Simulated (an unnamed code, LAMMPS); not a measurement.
# Site preference of a vacancy of P in glassy 83P2O5-17Al2O3 (mol %) (80 atoms): runs compared

Aim: make a vacancy of P at several sites of glassy 83P2O5-17Al2O3 (mol %) (80 atoms), relax each, and compare their energies.

Computed with the unnamed code: Kohn-Sham DFT, PBE, PAW (set soft_1), plane waves.

## Step 1: The cell as built

The cell holds 80 atoms: 20 P, 4 Al and 56 O. Its edges and angles: a = 10.138 Å, b = 10.138 Å, c = 10.138 Å, α = 90.0°, β = 90.0°, γ = 90.0°. 80 atoms (20 P, 4 Al, 56 O) placed at random at 2.43 g/cm³, melted at 4000 K for 10 ps at fixed volume with the Morse and Coulomb pair potential with partial charges (Pedone, Malavasi, Menziani, Cormack and Segre, J. Phys. Chem. B 110, 11780 (2006)). Quenched from 4000 K to 300 K at 6 K/ps and fixed volume, held 10 ps at zero pressure.

What the set-up can't give: The quench rate of 6 K/ps is orders of magnitude faster than experiment, which tends to freeze in extra defects. The network of bonds at the start is that of the classical potential that made the cell, and needn't be the one that DFT or experiment would give. Sampling is at Γ alone, for a cell whose shortest periodic width is 10 Å.

## Step 2: The reference run

The reference is a single point at the end of the relaxation.

Every defect cell starts from the geometry of this run and is relaxed in the fixed cell.

Its input, with most atom lines left out:

```yaml
crystal:
  lattice:
    - [10.13788, 0.0, 0.0]
    - [0.0, 10.13788, 0.0]
    - [0.0, 0.0, 10.13788]
  atoms:
    - { symbol: P, position: [0.89461, 0.79279, 0.93625] }
    - { symbol: P, position: [0.94584, 0.39535, 0.40477] }
    - { symbol: P, position: [0.82433, 0.61617, 0.71133] }
    - { symbol: P, position: [0.20348, 0.44837, 0.08157] }
    - { symbol: P, position: [0.0395, 0.69714, 0.17336] }
    - { symbol: P, position: [0.53974, 0.24503, 0.00853] }
    - { symbol: P, position: [0.87677, 0.9874, 0.37042] }
    [... atom lines 8 to 80 left out ...]
kpoints:
  mp_grid: { grid: [1, 1, 1] }
hamiltonian:
  xc: pbe
  pseudopotentials: { kind: paw, paw: { folder: soft_1 } }
scf:
  occupations: { method: fermi_dirac, width: 0.05 }
output:
  forces: true
  stress: true
  populations: true
  dos:
    method: { smearing: { sigma: 0.1 } }
    de: 0.1
    projected: { site_lists: { Al: [Al], O: [O], P: [P] } }
  eigenvalues: true
  write_density: true
  write_potential: true
  volumetric_format: npy
  elf: true
```

```
free energy per atom   : -613.3246 eV/atom
r.m.s. force component : 0.00494 eV/Å
pressure               : -1.212 GPa
```

Filled and empty levels are parted by 3.10 eV (at Γ alone); a semilocal functional tends to put such gaps too low. In a disordered cell it changes from sample to sample, and tail or defect levels can set it.

## Step 3: The runs

Each row is one run, on 4 threads of Arm Neoverse V1, shared host. The free energy is the program's total, comparable only between runs with the same functional, potentials and atoms.

```csv
run,atoms,outcome,"ionic steps, all passes",free energy (eV),time,host memory (GiB)
Single point at the start,80,converged,-,-49055.958,12 s,1.1
Relaxation,80,converged,14,-49065.965,99 s,1.1
Single point at the relaxed geometry,80,converged,-,-49065.965,18 s,1.1
"Vacancy of P, site P10",79,converged,29,-48300.008,12 min,1.9
"Vacancy of P, site P14",79,converged,40,-48300.774,17 min,1.9
"Vacancy of P, site P5",79,converged,20,-48297.884,9.5 min,1.8
"Vacancy of P, site P7",79,cut at the time limit,28,-48297.649,13 min,1.8
```

In some runs the program notes that the exchange-correlation potential is rough where the density is thin.

The surroundings of site P14, the cheapest one, after relaxation: 10 atoms, nearest first, with positions taken from that point. Atoms keep their numbers of the cell before the removal, where the removed atom was number 14.

```csv
atom,x,y,z,distance (Å),bonds,moment (μB)
O71,0.09,-0.38,1.33,1.39,1,0.38
O44,-1.44,-1.06,-0.76,1.94,1,0.60
O28,2.30,0.55,-0.37,2.39,1,0.03
O50,0.04,-1.00,-2.28,2.49,1,0.33
P15,-0.03,-0.04,2.80,2.80,4,-0.01
O61,-0.90,1.41,-2.55,3.05,2,0.01
O25,1.56,-2.32,1.31,3.09,1,0.09
O72,-2.25,2.22,0.22,3.17,1,0.32
P2,-0.22,0.22,-3.16,3.17,4,0.00
P13,-1.87,-2.57,-0.73,3.26,4,-0.01
```

The column of bonds counts only the pairs O-P within 2.11 Å, O-Al within 2.33 Å; other neighbours, such as metal atoms beside each other in a compound, aren't counted, and periodic images can show an atom twice.

## Step 4: The sites compared

All these cells hold the same atoms, so their energies can be compared with no chemical potential.

```csv
site,neighbours,mean distance (Å),atoms within 6 Å,energy over the best site (eV),before relaxation (eV),gain on relaxing (eV),moment (μB)
P14,O5,1.65,64,0.00,0.00,3.06,5.0
P10,O4,1.55,67,0.77,1.05,3.35,5.0
P5,O4,1.54,72,2.89,1.55,1.73,5.0
P7 *,O4,1.56,65,3.13,2.27,2.21,-
```

* The relaxation didn't finish, so this cell's energy would fall further, and differences against it can move either way. Neighbours are those of the relaxed host within 2.11 Å (O-P); other pairs aren't counted.

## Step 5: What came out

The cheapest site is P14 (5 neighbours, O5); the dearest, P7 (4 neighbours, O4, relaxation unfinished), costs 3.1 eV more. By coordination the energies over the best site are 0.77 to 3.13 eV with 4 neighbours and 0.00 eV with 5 neighbours. At P14 (largest move 1.7 Å) other atoms changed place, so the end state is more than the plain defect. Relaxation gains 1.7 to 3.3 eV and leaves the best site the same.

Caveats: Defects are neutral and interact with their images. The reference ran with fermi-dirac smearing of 0.05 eV, but 4 of the 4 defect cells with fermi-dirac smearing of 0.025 eV, spin polarised. In a disordered cell the relaxation can also rearrange atoms far from the site. In the spin-polarised runs the search for a state of lower energy was switched off. Only 4 of the 20 P sites were tried; unless symmetry makes the others alike to these, a cheaper one may exist. A local or semilocal functional tends to spread out the unpaired spin of such defects.

The DFT runs together took 53 min of wall time.

[Logs are printed without paths, hosts, clocks, repeated set-up lines and the standing remarks that a program may print on its own settings, such as how far it seeks lower states.]

[Hosts, paths, dates, database ids (printed as entryN), source tags and the programs' standing remarks are cut or masked in the printed files.]
